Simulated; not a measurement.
# Charge state −1 of Sb_C in SiC (F-43m), part 2 of 2

Aim: the structure, spin and electronic states of Sb_C in SiC (F-43m) with charge −1. The model is a cell of 54 host atoms with 1 C taken out and 1 Sb put in.

Plane-wave PAW DFT, r2SCAN; relaxation and single points of a defect supercell at fixed charge in a uniform background.

So far: The structure; Geometry, r2SCAN.

### Step 3. Single point on the relaxed structure

Level of this step: plane-wave PAW DFT, r2SCAN; single point of a charged defect supercell on the structure relaxed with r2SCAN; PAW set soft_1.

This run also reports how far each state near the gap is spread, and the spin density at the nuclei.

File qm1_M2.point/input.yaml:

```yaml
crystal:
  checkpoint: "../qm1_M2.relax.run"
  host: checkpoint
total_charge: -1
basis:
  ecutwfc: 500
  xc_grid: 2
hamiltonian:
  xc: r2scan
  pseudopotentials: { kind: paw, paw: { folder: soft_1 } }
kpoints:
  mp_grid: { grid: [2, 2, 2], shift: [0.5, 0.5, 0.5] }
magnetization:
  spin_polarized: true
  initial_magnetization: 2
  spin_locking: { lock_magnetization: hard }
scf:
  occupations: { method: fixed }
  max_iter: 80
output:
  forces: true
  eigenvalues: true
  charged_corrections:
    epsilon: 7.06
    static_epsilon: 10.43
    defect_position: [0.416667, 0.416667, 0.416667]
  eigenstates: { localisation: true }
  populations: true
  efg: {}
checkpoint:
  read: "../qm1_M2.relax.run"
  write: "../qm1_M2.point.run"
  compress: false
  write_wavefunctions: false
  write_every: 100000
```

On the command line:

```
> dft run input.yaml --threads 4 --pin off --max-ram 7536MiB --backend cpu --events-out ev --progress --plain --runs-dir out
```

Numbers of over 12 decimals in the logs are rounded to 6 here.

The log of the run:

```text
[...]
crystal.checkpoint: the structure is that of <dir>, a `relax` run, at its step 7: its result, under r2scan at a charge of -1 e; 54 atoms read, 0 with a starting moment; crystal.structure_sha256 for this input is
Sb: output.efg is read without spin–orbit coupling, which moves field gradients at and beside such atoms by some per cent and up to a factor of two; PAW files take it under magnetization.noncollinear and magnetization.spin_orbit
[...]
Crystal: 54 atoms, lattice volume = 558.142 Å³
Basis set: ecut = 500 eV, 14163 PW (Γ), exchange–correlation on 144×144×144 points (8 copies of the dense FFT grid, shifted against one another)
Bands: 169, of which v1, the nominal top of the filled ones, is band 114 counted from 1 (113 counted from 0)
Symmetry: 1 space group operations
[...]
k-points: 4 of 8 (time reversal used)
[...]
Stability of the state it starts from, as read at its close in the collinear treatment: not read, because the mixer in use, unlike msr1, does not test its closes by its own steps (another_mixer); its run was given moments
Starting moments: Σ|m| = 2 μB on 54 of 54 sites; this step starts from the density that it was given
[...]
SCF iter   1: F=—  HF=-30292.140530 eV  |F-HF|=—  |Δ(HF+E_count)|=         —  Δρ=6.48e-7 (↑6.48e-7 ↓6.29e-7)  dr2=8.15e-9  dr2_τ=2.19e-11  dr2_m=1.66e-11  M=2.000 μB ∫|m|=2.065 μB  β_m=1.20  ethr=1.13e-11  ⟨swp⟩=3.5  Hψ=3183  notcnv=0
[...]
SCF iter   2: F=-30292.140530 eV  HF=-30292.140530 eV  |F-HF|=2.74e-9  |Δ(HF+E_count)|=   2.16e-9  Δρ=5.05e-7 (↑5.05e-7 ↓4.89e-7)  dr2=4.89e-9  dr2_τ=1.29e-11  dr2_m=2.37e-12  M=2.000 μB ∫|m|=2.065 μB  ethr=3.57e-12  ⟨swp⟩=2.2  Hψ=2290  notcnv=0
SCF 1 converged in 2 iterations: F = -30292.140530 eV  dr2 = 4.89e-9
[...]
this state was not tested for a lower state beside it, because the mixer in use, unlike msr1, does not test its closes by its own steps (another_mixer; see scf.mixing.algorithm and scf.lower_state_search)
SCF converged after 2 iterations
Magnetization: 2.0000 μB (115.0000 up, 113.0000 down)
Absolute magnetization: 2.0665 μB (∫|ρ↑−ρ↓|, with the PAW one-centre terms)
[...]
Per-site moments (μB) at R_I (Å): [(0.00581714, 0.776992), (0.00647198, 0.776992), (0.00983476, 0.758891), [... 51 left out ...]
Free energy (F): -30292.140530 eV
[...]
Internal energy: -30292.140530 eV  (E = F + TS)
E sigma→0 (E₀):  -30292.140530 eV
Fermi energy:    12.319189 (↑ 12.657731, ↓ 10.588670) eV
[...]
--- Forces (eV/Å), atoms counted from 1 ---
  atom   1  Si     0.00018440    -0.00083699    -0.00264219
  atom   2  C      0.00516094    -0.00259057     0.00099275
  [... 9 atoms left out ...]
  atom  12  C      0.00031032    -0.00113034    -0.00222826
  [... 3 atoms left out ...]
  atom  16  C      0.00250166    -0.00320994     0.00214522
  [... 7 atoms left out ...]
  atom  24  C     -0.00276116    -0.00034597    -0.00069086
  [... 2 atoms left out ...]
  atom  27  Si    -0.01282995    -0.00923866    -0.00686758
  atom  28  Sb     0.00173603     0.00435295     0.01084791
  atom  29  Si     0.00887341     0.00978292    -0.00397484
  [... 2 atoms left out ...]
  atom  32  C      0.00132151     0.00455743    -0.00452713
  atom  33  Si    -0.00097265    -0.00049105     0.00919875
  [... 10 atoms left out ...]
  atom  44  C      0.00249867     0.00855325    -0.00331446
  atom  45  Si     0.00142174    -0.00378098     0.00115224
  [... 9 atoms left out ...]
  max |Σ_I F_I| component: 1.59e-3 eV/Å
--- PAW observables at the nuclei: V_zz in 10²¹ V/m², potentials from the cell's mean, atoms counted from 1 ---
  [... 22 lines on atoms farther from the defect left out ...]
  atom  12  C  V_zz =    -1.105444   η = 0.6144   by run symmetry: allowed
            electrostatic potential = -419.317209 V   contact ρ = 865.658013 e/Å³   contact ρ_s (e/Å³): all electrons +0.223682, valence +0.211452
  [... 6 lines on atoms farther from the defect left out ...]
  atom  16  C  V_zz =    -1.106185   η = 0.6170   by run symmetry: allowed
[...]
atom  24  C  V_zz =    -1.116025   η = 0.6135   by run symmetry: allowed
[...]
atom  27  Si V_zz =    +0.516080   η = 0.3163   by run symmetry: allowed
[...]
atom  28  Sb V_zz =    -4.913542   η = 0.4501   by run symmetry: allowed
[...]
atom  29  Si V_zz =    +0.796309   η = 0.4873   by run symmetry: allowed
[...]
atom  32  C  V_zz =    -1.116663   η = 0.6165   by run symmetry: allowed
[...]
atom  33  Si V_zz =    +0.799799   η = 0.4934   by run symmetry: allowed
[...]
atom  44  C  V_zz =    -1.159053   η = 0.6419   by run symmetry: allowed
[...]
atom  45  Si V_zz =    +0.807516   η = 0.5131   by run symmetry: allowed
[...]
--- Charged-cell corrections in eV (Makov–Payne, q = -1.000 e, ε = 7.060 of the electrons, 10.430 with the ions) ---
[...]
E_corr1          = +0.357746  (monopole, q²α_M/2εL)
  F Makov-Payne    = n/a  (the rows are of the electrons' constant alone; dft place-levels tells what screens the charge)
[...]
--- Band table (eV; the first three rows and the last of 8) ---
[...]
[... further k-points left out ...]
--- Löwdin populations: 54 sites ---
  site symbol       q [e]    m [muB]
     0     Si      2.9694     0.0295
     1      C      4.9898     0.0153
  [... 9 atoms left out ...]
    11      C      4.9935     0.0145
  [... 3 atoms left out ...]
    15      C      4.9936     0.0146
  [... 7 atoms left out ...]
    23      C      4.9904     0.0075
  [... 2 atoms left out ...]
    26     Si      3.2277     0.1532
    27     Sb     14.7019     0.0698
    28     Si      3.2139     0.0424
  [... 2 atoms left out ...]
    31      C      4.9903     0.0076
    32     Si      3.2140     0.0426
  [... 10 atoms left out ...]
    43      C      4.9953     0.0201
    44     Si      3.2198     0.0789
  [... 9 atoms left out ...]
  spilling = 0.011200 (of n_electrons = 228.000000)
```

Wall time 62 s (4 threads of Intel Xeon Platinum 8259CL at 2.50GHz (Skylake/Cascade Lake), shared host); peak memory 2.9 GiB; 3.9 min of CPU time.

From eigenstates.tsv, first k-point; energies on the run's zero. The participation number counts the atoms that a state is spread over, of 54; bands count from 0.

```tsv
spin	band	energy (eV)	occupation	participation	largest share on	share
down	107	9.105	1.00	35.8	C10	0.06
down	108	9.472	1.00	31.2	C6	0.05
down	109	9.479	1.00	31.1	C36	0.05
down	110	10.149	1.00	10.6	Sb28	0.22
down	111	10.539	1.00	11.6	Sb28	0.20
down	112	10.589	1.00	11.2	Sb28	0.20
down	113	12.377	0.00	42.5	Si27	0.07
down	114	12.630	0.00	45.7	Si45	0.05
down	115	12.648	0.00	46.1	Si19	0.05
down	116	13.321	0.00	46.3	Si27	0.04
down	117	13.448	0.00	46.4	Si45	0.04
up	109	9.449	1.00	31.0	C36	0.05
up	110	10.048	1.00	11.4	Sb28	0.20
up	111	10.504	1.00	11.8	Sb28	0.20
up	112	10.535	1.00	11.6	Sb28	0.19
up	113	11.681	1.00	27.4	Si27	0.12
up	114	12.304	1.00	37.0	Si45	0.08
up	115	12.477	0.00	44.1	Si19	0.05
up	116	12.920	0.00	44.3	Si27	0.05
up	117	13.261	0.00	46.9	Si37	0.04
up	118	13.335	0.00	46.2	Si33	0.04
up	119	13.399	0.00	43.6	Si29	0.04
```

Under r2SCAN at the first k-point of a 2×2×2 shifted mesh, the highest filled state is spin up, spread over 37 of 54 atoms, and the lowest empty one, 0.07 eV above it, is spin down, spread over 43 of 54 atoms.

Valence electrons by atom (Löwdin), nearest atoms first, with the excess over far atoms of the same element, which can also hold differences between inequivalent host sites (the log counts sites from 0):

```tsv
atom	distance from the centre (Å)	electrons	excess
Sb28	0.07	14.702	-
Si33	2.25	3.214	0.248
Si29	2.26	3.214	0.247
Si45	2.30	3.220	0.253
Si27	2.39	3.228	0.261
C32	3.14	4.990	0.005
C24	3.14	4.990	0.005
C44	3.14	4.995	0.010
```

The atoms' spheres hold 0.48 of the 2 μB, none over 0.04 μB.

Contact couplings A = (2/3) μ0 ge μB gN μN ρs / (2S h), for each element's most abundant magnetic isotope:

```tsv
atom	isotope	distance from the centre (Å)	contact spin density (e/Å³)	A (MHz)
Sb28	121Sb	0.07	4.62	368.9
C22	13C	3.15	0.438	36.5
C26	13C	3.15	0.438	36.5
C10	13C	3.15	0.431	35.9
Si27	29Si	2.39	0.416	-27.4
C46	13C	3.15	0.289	24.0
C40	13C	3.15	0.272	22.7
C44	13C	3.14	0.271	22.6
C20	13C	5.33	0.268	22.3
C8	13C	5.33	0.255	21.3
```

From the caveats of place-levels on the r2SCAN run of this state at a 2×2×2 shifted mesh, each cut to its opening words:

- charge −1 (2 μB): it parts from the run at its places by a charge that spreads by about 2.1 Å along one vector (1.3 Å or more is wide), by its potential at epsilon 7.06, taken [...]
- charge −1 (2 μB): its alignment with the host at atomic sites is doubtful: the mean over the far sites moves by +0.1610 eV from their farther parts to their nearer, more than [...]
- charge −1 (2 μB): its moments are held at its close (magnetization.spin_locking), by a field of 0.339 eV a Bohr magneton, and its energy and levels are of the state that this [...]
- charge −1 (2 μB): filled levels lie above empty ones at the fixed electron count
- charge −1 (2 μB): flagged: stability check not made

### Step 4. Summary of results

* charge: −1
* total moment: 2.00 μB, locked in the input
* energy over the lowest state of this charge, uncorrected: 0.70 eV
* energy gained in the first finished relaxation of this state as set up: 15.99 eV, from the randomly displaced start
* largest displacement from the ideal sites: 0.50 Å
* neighbours of Sb28: Si 2.29, Si 2.29, Si 2.30, Si 2.32, C 3.09, C 3.09, C 3.11, C 3.12, C 3.12, C 3.14, C 3.14 Å
* move of Sb28 off its site: 0.07 Å
* highest filled state at the first k-point: spin up, spread over 37 of 54 atoms
* lowest empty state at the first k-point: 0.07 eV above it, spin down, spread over 43 of 54 atoms

At charge −1 the cell relaxes by 15.99 eV from its start (a figure that depends in part on that start) in its first finished relaxation; after the last one (r2SCAN) atoms stand up to 0.50 Å from the ideal sites; at the first k-point the highest filled state is spread over 37 of 54 atoms and the lowest empty one lies 0.07 eV above it. place-levels (r2SCAN) holds charge −1 at 0 μB (lowest) and 2 μB (0.70 eV over the lowest), and puts (0/−1) at 1.77 eV (with band filling) (no change of the lowest state) above the valence top, with a gap of 1.71 eV. Another run of this charge, with another spin or start, lies 0.70 eV lower under r2SCAN at a 2×2×2 shifted mesh, so this is not the ground state. The energy fell by 15.987 eV from the randomly displaced start; against the sites as typed, Si27 ends farthest off, by 0.50 Å, once the mean shift is taken out. Under r2SCAN the spin or a carrier reads as spread out; as far as it is, those hyperfine couplings shrink as the cell grows and aren't those of a centre alone. Limits: r2SCAN makes the gap too small and tends to spread out bound carriers; spin–orbit coupling, which can matter with heavy atoms, is left out.

[Logs are printed without paths, hosts, clocks, repeated set-up lines and the standing remarks that a program may print on its own settings, such as how far it seeks lower states.]

[Hosts, paths, dates, database ids (printed as entryN), source tags and the programs' standing remarks are cut or masked in the printed files.]

[A defect's name tells the site on which it was built; relaxed atoms can leave that site.]

[For some hosts the program warned that the k-mesh of the response run may be too coarse for force constants and the static dielectric constant; such warnings are not shown here.]
